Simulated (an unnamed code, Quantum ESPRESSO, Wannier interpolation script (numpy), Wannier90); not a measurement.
# PdRh: spin Hall conductivity from Wannier functions, part 2 of 3

Wanted: a Wannier model of PdRh with spin–orbit coupling and its spin Hall conductivity.

Quantum ESPRESSO and Wannier90; PBE, plane waves, spinors with spin–orbit coupling; Wannier interpolation.

So far. Step 2 (The state with spin–orbit coupling): The run, held to time reversal, converged; its Fermi energy lies at 20.20 eV on this program's zero. Step 6 (A variant): The subspace is picked from the outer window, which must hold at least as many states as functions at every k-point. Its top has to go up.

In doubt: a PseudoDojo file used here is known to give poor structures and forces, which bears on pressures, cells, forces and phonons.

### Step 7. Wannier90

Level of this step: PBE plane-wave DFT on spinors with spin-orbit coupling, PseudoDojo norm-conserving fully relativistic potentials; Wannier functions (Wannier90).

The subspace is chosen for smoothness across the zone with the frozen states kept; with no localisation steps the functions are the projections of the trial orbitals on that subspace.

w.win

```
num_wann = 36
num_bands = 74
exclude_bands = 1-16
dis_win_max = 63.66
dis_froz_max = 23.2
dis_num_iter = 100
dis_conv_tol = 1e-7
dis_mix_ratio = 0.8
num_iter = 0
conv_tol = 1e-6
conv_window = 4
num_print_cycles = 50
guiding_centres = true
spinors = true
spn_formatted = true
write_u_matrices = true
begin projections
f=0.000000,0.000000,0.000000:s;p;d
f=0.500000,0.500000,0.500000:s;p;d
end projections
begin unit_cell_cart
ang
 1.37921497 0.79629014 4.49524605
 -1.37921497 0.79629014 4.49524605
 0.00000000 -1.59258027 4.49524605
end unit_cell_cart
begin atoms_frac
Pd 0.00000000 0.00000000 0.00000000
Rh 0.50000000 0.50000000 0.50000000
end atoms_frac
mp_grid = 6 6 6
begin kpoints
 0.0000000000 0.0000000000 0.0000000000
 0.0000000000 0.0000000000 0.1666666667
 0.0000000000 0.0000000000 0.3333333333
 ... (the rest of the uniform mesh)
end kpoints
```

The run is started by

```sh
OMP_NUM_THREADS=1 mpirun -n 4 wannier90.x w > wannier90.out
```

Output:

```text
[excerpt: banners, tables of k-points and intermediate centres left out]
                                    SYSTEM
                                    ------
                              Lattice Vectors (Ang)
                    a_1     1.379215   0.796290   4.495246
                    a_2    -1.379215   0.796290   4.495246
                    a_3     0.000000  -1.592580   4.495246
                   Unit Cell Volume:      29.62157  (Ang^3)
                        Reciprocal-Space Vectors (Ang^-1)
                    b_1     2.277812   1.315095   0.465913
                    b_2    -2.277812   1.315095   0.465913
                    b_3    -0.000000  -2.630191   0.465913
 *----------------------------------------------------------------------------*
 |   Site       Fractional Coordinate          Cartesian Coordinate (Ang)     |
 +----------------------------------------------------------------------------+
 | pd   1   0.00000   0.00000   0.00000   |    0.00000   0.00000   0.00000    |
 | rh   1   0.50000   0.50000   0.50000   |    0.00000   0.00000   6.74287    |
 *----------------------------------------------------------------------------*
                                ------------
                                K-POINT GRID
                                ------------
             Grid size =  6 x  6 x  6      Total points =  216
 *---------------------------------- MAIN ------------------------------------*
 |  Number of Wannier Functions               :                36             |
 |  Number of Objective Wannier Functions     :                36             |
 |  Number of input Bloch states              :                74             |
[... cut ...]
  WF centre and spread    4  ( -0.000000, -0.000000,  0.000000 )     2.10365598
  WF centre and spread    5  ( -0.000000, -0.000000, -0.000000 )     2.01243605
  WF centre and spread    6  (  0.000000,  0.000000, -0.000000 )     2.01243606
  WF centre and spread    7  ( -0.000000,  0.000000, -0.000000 )     2.01243637
  WF centre and spread    8  (  0.000000, -0.000000,  0.000000 )     2.01243637
  WF centre and spread    9  (  0.000000, -0.000000, -0.000000 )     0.70437103
  WF centre and spread   10  (  0.000000, -0.000000, -0.000000 )     0.70437103
  WF centre and spread   11  ( -0.000000, -0.000000, -0.000000 )     0.71152618
  WF centre and spread   12  (  0.000000, -0.000000,  0.000000 )     0.71152618
  WF centre and spread   13  (  0.000000, -0.000000, -0.000000 )     0.71152619
  WF centre and spread   14  ( -0.000000, -0.000000, -0.000000 )     0.71152619
  WF centre and spread   15  ( -0.000000, -0.000000,  0.000000 )     0.70058518
  WF centre and spread   16  ( -0.000000, -0.000000, -0.000000 )     0.70058518
  WF centre and spread   17  (  0.000000,  0.000000,  0.000000 )     0.70058518
  WF centre and spread   18  (  0.000000, -0.000000, -0.000000 )     0.70058518
  WF centre and spread   19  (  0.000000, -0.000000,  6.742869 )     2.04737955
  WF centre and spread   20  (  0.000000, -0.000000,  6.742869 )     2.04737955
  WF centre and spread   21  (  0.000000,  0.000000,  6.742869 )     2.21155687
  WF centre and spread   22  (  0.000000,  0.000000,  6.742869 )     2.21155687
  WF centre and spread   23  (  0.000000,  0.000000,  6.742869 )     2.09863124
  WF centre and spread   24  ( -0.000000,  0.000000,  6.742869 )     2.09863124
  WF centre and spread   25  ( -0.000000, -0.000000,  6.742869 )     2.09863161
  WF centre and spread   26  (  0.000000,  0.000000,  6.742869 )     2.09863161
  WF centre and spread   27  (  0.000000, -0.000000,  6.742869 )     0.75280193
  WF centre and spread   28  (  0.000000, -0.000000,  6.742869 )     0.75280193
  WF centre and spread   29  (  0.000000,  0.000000,  6.742869 )     0.76716013
  WF centre and spread   30  (  0.000000, -0.000000,  6.742869 )     0.76716013
  WF centre and spread   31  (  0.000000, -0.000000,  6.742869 )     0.76716013
  WF centre and spread   32  ( -0.000000, -0.000000,  6.742869 )     0.76716013
  WF centre and spread   33  (  0.000000, -0.000000,  6.742869 )     0.74699728
  WF centre and spread   34  ( -0.000000,  0.000000,  6.742869 )     0.74699728
  WF centre and spread   35  ( -0.000000,  0.000000,  6.742869 )     0.74699728
  WF centre and spread   36  (  0.000000,  0.000000,  6.742869 )     0.74699728
  Sum of centres and spreads (  0.000000,  0.000000,121.371643 )    47.70100913
         Spreads (Ang^2)       Omega I      =    27.298848407
        ================       Omega D      =     0.000133846
                               Omega OD     =    20.402026547
    Final Spread (Ang^2)       Omega Total  =    47.701008800
 Writing checkpoint file w.chk... done
 *---------------------------------------------------------------------------*
 |                               PLOTTING                                    |
 *---------------------------------------------------------------------------*
 *===========================================================================*
 *===========================================================================*
 All done: wannier90 exiting
```

This step gave:

```yaml
gauge_invariant_spread: 27.30 Å²
diagonal_spread: 1.34e-4 Å²
off_diagonal_spread: 20.40 Å²
total_spread: 47.70 Å²
```

### Step 8. Check of the interpolation

Before any sum the model is held against the path.

w.win

```
(the same file with)
geninterp = true
```

The run is started by

```sh
OMP_NUM_THREADS=1 postw90.x w > geninterp.out
```

Output:

```text
[excerpt: banners, tables of k-points and intermediate centres left out]
                                    SYSTEM
                                    ------
                              Lattice Vectors (Ang)
                    a_1     1.379215   0.796290   4.495246
                    a_2    -1.379215   0.796290   4.495246
                    a_3     0.000000  -1.592580   4.495246
                   Unit Cell Volume:      29.62157  (Ang^3)
                        Reciprocal-Space Vectors (Ang^-1)
                    b_1     2.277812   1.315095   0.465913
                    b_2    -2.277812   1.315095   0.465913
                    b_3    -0.000000  -2.630191   0.465913
 *----------------------------------------------------------------------------*
 |   Site       Fractional Coordinate          Cartesian Coordinate (Ang)     |
 +----------------------------------------------------------------------------+
 | pd   1   0.00000   0.00000   0.00000   |    0.00000   0.00000   0.00000    |
 | rh   1   0.50000   0.50000   0.50000   |    0.00000   0.00000   6.74287    |
 *----------------------------------------------------------------------------*
 *-------------------------------- POSTW90 -----------------------------------*
 |  Number of Wannier Functions               :                36             |
 |  Number of electrons per state             :                 1             |
 |  Scissor shift applied to conduction bands :             0.000             |
 |  Number of valence bands                   :       not defined             |
 |  Fermi energy (eV)                         :             0.000             |
 |  Output verbosity (1=low, 5=high)          :                 1             |
 |  Timing Level (1=low, 5=high)              :                 1             |
[... cut ...]
 *----------------------------------------------------------------------------*
 *----------------------------------------------------------------------------*
 *------------------------Generic Band Interpolation--------------------------*
 |  Compute Properties at given k-points      :                 T             |
 |  Calculate band gradients                  :                 F             |
 |  Write data into a single file             :                 T             |
 *----------------------------------------------------------------------------*
 *---------------------------------- K-MESH ----------------------------------*
 +----------------------------------------------------------------------------+
 |                    Distance to Nearest-Neighbour Shells                    |
 |                    ------------------------------------                    |
 |          Shell             Distance (Ang^-1)          Multiplicity         |
 |          -----             -----------------          ------------         |
 +----------------------------------------------------------------------------+
 | The b-vectors are chosen automatically                                     |
 | The following shells are used:                       1,  2                 |
 +----------------------------------------------------------------------------+
 |                        Shell   # Nearest-Neighbours                        |
 |                        -----   --------------------                        |
 |                          1               2                                 |
 |                          2               6                                 |
 +----------------------------------------------------------------------------+
 | Completeness relation is fully satisfied [Eq. (B1), PRB 56, 12847 (1997)]  |
 +----------------------------------------------------------------------------+
 |                  b_k Vectors (Ang^-1) and Weights (Ang^2)                  |
 |                  ----------------------------------------                  |
 |            No.         b_k(x)      b_k(y)      b_k(z)        w_b           |
 |            ---        --------------------------------     --------        |
 +----------------------------------------------------------------------------+
 |                           b_k Directions (Ang^-1)                          |
 |                           -----------------------                          |
 |            No.           x           y           z                         |
 |            ---        --------------------------------                     |
 +----------------------------------------------------------------------------+
 Reading restart information from file w.chk :
 written on   at 01:22:57 ... done
 *---------------------------------------------------------------------------*
 |                      Generic Band Interpolation routines                  |
 *---------------------------------------------------------------------------*
 |                                All done.                                  |
 *---------------------------------------------------------------------------*
 *===========================================================================*
 *===========================================================================*
 All done: postw90 exiting
```

Wannier model against the run's bands. The electronic bands at the labelled points (eV, zero at the Fermi level; # counts the bands kept):

```
  point    #17    #18    #19    #20    #21    #22    #23    #24
      Γ  -1.10  -1.10   0.21   0.21   0.39   0.39   0.87   0.87
halfway  -1.23  -1.23  -0.95  -0.95  -0.13  -0.13   0.04   0.04
      T  -1.50  -1.50  -1.29  -1.29  -0.58  -0.58  -0.40  -0.40
halfway  -1.04  -1.04  -0.36  -0.36   0.84   0.84   1.01   1.01
     H2  -0.18  -0.18   0.21   0.21   6.82   6.82   7.07   7.07
halfway  -0.29  -0.29   0.17   0.17   6.63   6.63   6.93   6.93
     H0  -0.18  -0.18   0.21   0.21   6.82   6.82   7.07   7.07
halfway  -0.18  -0.18  -0.05  -0.05   4.97   4.97   5.19   5.19
      L  -0.19  -0.19   0.78   0.78   3.76   3.76   4.33   4.33
halfway  -1.28  -1.28  -0.53  -0.53  -0.18  -0.18   5.41   5.41
      Γ  -1.10  -1.10   0.21   0.21   0.39   0.39   0.87   0.87
```

The same for DFT:

```
point    #17    #18    #19    #20    #21    #22    #23    #24
    Γ  -1.10  -1.10   0.21   0.21   0.39   0.39   0.87   0.87
    T  -1.50  -1.50  -1.29  -1.29  -0.58  -0.58  -0.40  -0.40
   H2  -0.18  -0.18   0.21   0.21   6.23   6.23   6.49   6.49
   H0  -0.18  -0.18   0.21   0.21   6.23   6.23   6.49   6.49
    L  -0.19  -0.19   0.78   0.78   3.55   3.55   4.08   4.08
    Γ  -1.10  -1.10   0.21   0.21   0.39   0.39   0.87   0.87
```

Read from the output:

- miss along the path near the Fermi energy, r.m.s.: 0.0045 eV
- miss along the path near the Fermi energy, largest: 0.0559 eV

(Continued in part 3 of 3.)

[Logs and program files are shortened in this print: banners, set-up blocks, solver, clock and traceback lines can be left out without a mark of their own.]

[Logs are printed without paths, hosts, clocks, repeated set-up lines and the standing remarks that a program may print on its own settings, such as how far it seeks lower states.]

[Hosts, paths, dates, database ids (printed as entryN), source tags and the programs' standing remarks are cut or masked in the printed files.]

[Where a cell is said to come from a database of computed structures, the database is the Materials Project.]

[Lattice constants of own cells that a recipe calls measured were typed without a cited source.]

[This study's Quantum ESPRESSO runs used version 7.5.]
